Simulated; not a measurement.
# Formation energy and levels of the substitutional impurity Ag_Al in AlN (F-43m), part 2 of 2

Aim: at which Fermi levels does Ag_Al in AlN (F-43m) change its charge? The model is a cell of 54 host atoms with 1 Al taken out and 1 Ag put in.

Place-levels on r2SCAN runs: charge-transition levels and formation energies with image-charge correction and potential alignment at the atomic sites; PAW set soft_1.

So far: The starting structure; The runs of each charge state; place-levels, r2SCAN.

## 3. place-levels, r2SCAN (continued)

Levels between the charges placed, in eV above the valence top:

```
        gap (eV)  (+1/0)  (0/−1)  (−1/−2)
r2SCAN      3.92    0.69    1.62     2.45
```

Corrections by state:

| charge | moment (μB) | image terms and alignment (eV) | band filling (eV) | ε used | over the lowest of its charge, as the program ranks them, band filling apart (eV) |
| --- | --- | --- | --- | --- | --- |
| +1 | 3.0 | 0.594 | - | 8.51 | 0.000 |
| 0 | 2.0 | 0.000 | - | - | 0.000 |
| −1 | 1.0 | -0.064 | - | 8.51 | 0.000 |
| −2 | 0.0 | 0.388 | - | 8.51 | 0.000 |
| +1 | 1.0 | 0.575 | - | 8.51 | 0.105 |
| 0 | 0.0 | 0.000 | - | - | 0.287 |

The charged structures listed were also run neutral, and place-levels reads from each pair, by the potential or the spins, how wide the charge is by which they differ; that can be the carrier of either run.

```csv
charge,rms radius (Å),spread where it is widest against the cell (Å),wide from (Å),reading
+1,1.5,0.85,1.31,narrow
−1,1.9,1.15,1.31,narrow
−2,2.0,1.15,1.31,narrow
```

The neutral runs of these pairs need not share the spin of the lowest neutral state, and very wide values only mean spread over the cell.

From the program's caveats on the states, each cut to its opening words:

- charge +1 (3 μB), 0 (2 μB), −1 (1 μB), +1 (1 μB): flagged: stability check not made
- charge 0 (2 μB): its alignment with the host at atomic sites is doubtful: the mean over the far sites moves by +0.0960 eV from their farther parts to their nearer, more than [...]
- charge −1 (1 μB): its alignment with the host at atomic sites is doubtful: the mean over the far sites moves by +0.2591 eV from their farther parts to their nearer, more than [...]
- charge −1 (1 μB): the host's ions (past the first shell or, of a walk that freed a part, those that it held) aren't shown at rest: they stand up to 0.039 Å off their sites, 0.44 [...]
- charge −2: it parts from the run that its charge is read beside by 2 carriers, of which the mean alone is read, by its potential at epsilon 4.64, taken for that of held [...]
- charge −2: its alignment with the host at atomic sites is doubtful: the mean over the far sites moves by +0.4230 eV from their farther parts to their nearer, more than [...]
- charge +1 (1 μB): its alignment with the host at atomic sites is doubtful: the mean over the far sites moves by -0.0637 eV from their farther parts to their nearer, more than [...]
- charge 0: its alignment with the host at atomic sites is doubtful: the mean over the far sites moves by +0.0741 eV from their farther parts to their nearer, more than [...]

The host's formation energy from the elements is -1.603 eV per atom; it sets how far the chemical potentials can move.

Limit set by the element alone; other compounds of these elements are not counted. Chemical potentials from the elements' reference states: Al 0.00 eV, N -3.21 eV, Ag 0.00 eV. Formation energies (Al-rich), with the Fermi level at the valence top and at the conduction bottom (gap 3.92 eV):

| charge | at valence top (eV) | at conduction bottom (eV) | correction included (eV) |
| --- | --- | --- | --- |
| +1 | 7.49 | 11.40 | 0.59 |
| 0 | 8.18 | 8.18 | 0.00 |
| −1 | 9.80 | 5.88 | -0.06 |
| −2 | 12.24 | 4.41 | 0.39 |

```tsv
Fermi level (eV)	lowest formation energy (eV)
0.00	7.49
0.36	7.84
0.71	8.18
1.07	8.18
1.42	8.18
1.78	8.02
2.14	7.66
2.49	7.25
2.85	6.54
3.21	5.83
3.56	5.12
3.92	4.41
```

Limit set by the element alone; other compounds of these elements are not counted. Chemical potentials from the elements' reference states: N 0.00 eV, Al -3.21 eV, Ag 0.00 eV. Formation energy by charge state (N-rich; gap 3.92 eV):

```
charge  at valence top (eV)  at conduction bottom (eV)  correction included (eV)
    +1                 4.28                       8.20                      0.59
     0                 4.97                       4.97                      0.00
    −1                 6.59                       2.67                     -0.06
    −2                 9.04                       1.20                      0.39
```

```
Fermi level (eV)  lowest formation energy (eV)
            0.00                          4.28
            0.36                          4.64
            0.71                          4.97
            1.07                          4.97
            1.42                          4.97
            1.78                          4.81
            2.14                          4.45
            2.49                          4.05
            2.85                          3.34
            3.21                          2.63
            3.56                          1.91
            3.92                          1.20
```

## 4. The same at the relaxations' own k-points

The relaxations' own energies give the levels at their sampling, for comparison.

Contents of levels.relax_mesh.yaml:

```yaml
host:
  run: host.relax.run
states: [qm2.relax.run, qm1_M1.relax.run, q0.relax.run, q0_M2.relax.run, qp1_M1.relax.run, qp1_M3.relax.run]
chemical_potentials:
  Al:
    energy: -540.418346
    dataset: <sha256 of the dataset>
  Ag:
    energy: -7604.007073
    dataset: "<sha256 of the dataset>"
```

Started as:

```console
$ dft place-levels levels.relax_mesh.yaml -- --threads 4 --pin off --max-ram 7536MiB
```

Log:

```text
(+1/0) 0.845 eV above the valence edge, 3.025 eV under the conduction edge
(0/-1) 1.813 eV above the valence edge, 2.057 eV under the conduction edge
(-1/-2) 2.527 eV above the valence edge, 1.343 eV under the conduction edge
formation energy of charge +1: +6.896 eV with the Fermi level at the valence edge
formation energy of charge 0: +7.741 eV with the Fermi level at the valence edge
formation energy of charge -1: +9.554 eV with the Fermi level at the valence edge
formation energy of charge -2: +12.082 eV with the Fermi level at the valence edge
  edges by r2scan, gap 3.870 eV; the host is sampled to repeats of 9.27 Å
[... the lines on each state left out ...]
```

Elapsed: 0.17 s, on 4 threads of Arm Neoverse V1, shared host.

Levels between neighbouring charges, in eV above the valence top:

|  | gap (eV) | (+1/0) | (0/−1) | (−1/−2) |
| --- | --- | --- | --- | --- |
| one point at (¼, ¼, ¼) | 3.87 | 0.85 | 1.81 | 2.53 |
| a 2×2×2 shifted mesh | 3.92 | 0.69 | 1.62 | 2.45 |

Going from one point at (¼, ¼, ¼) to a 2×2×2 shifted mesh moves the levels that carry no band-filling term by up to 0.20 eV and formation energies against the elements by up to 0.59 eV.

## 5. What came out

```
gap of the host                                                          : 3.92 eV (r2SCAN)
level (plus 1/0)                                                         : 0.69 eV above the valence top
level (0/minus 1)                                                        : 1.62 eV above the valence top
level (minus 1/minus 2)                                                  : 2.45 eV above the valence top
lowest of the charges placed, just above the valence top (0.02 eV)       : +1
lowest of the charges placed, just below the conduction bottom (0.02 eV) : −2
lowest formation energy at mid-gap of the charges run, Al-rich           : 7.84 eV
lowest formation energy at mid-gap of the charges run, N-rich            : 4.63 eV
```

Of the charges placed (−2, −1, 0 and +1), the lowest changes at 0.69 eV (+1/0), 1.62 eV (0/−1) and 2.45 eV (−1/−2) above the valence top, in a gap of 3.92 eV. Charges above +1 and below −2 were not placed, so these runs say nothing of levels that involve them. States placed: +1 at 3 μB and 1 μB; 0 at 2 μB and 0 μB; −1 at 1 μB; −2 at 0 μB. Other spin states or structures, where not listed, weren't placed. Ag is taken at its element; compounds, which aren't counted here, bound the chemical potentials and would shift these formation energies. Going from one point at (¼, ¼, ¼) to a 2×2×2 shifted mesh moves the levels that carry no band-filling term by up to 0.20 eV and formation energies against the elements by up to 0.59 eV. The program doubts the alignment of potentials for at least one state, a sign that the cell is small. Limits: r2SCAN makes the gap too small and tends to spread out bound carriers; where a gas molecule sets a chemical potential or the host's formation energy, its binding is uncorrected; spin–orbit coupling, which can matter with heavy atoms, is left out; force components of up to 0.51 eV/Å remain in a run at the final settings.

[Logs are printed without paths, hosts, clocks, repeated set-up lines and the standing remarks that a program may print on its own settings, such as how far it seeks lower states.]

[Hosts, paths, dates, database ids (printed as entryN), source tags and the programs' standing remarks are cut or masked in the printed files.]

[Where a table of states has a column of steps, it counts the stored structures, which are thinned; the runs took as many ionic steps or more.]

[A defect's name tells the site on which it was built; relaxed atoms can leave that site.]

[For some hosts the program warned that the k-mesh of the response run may be too coarse for force constants and the static dielectric constant; such warnings are not shown here.]
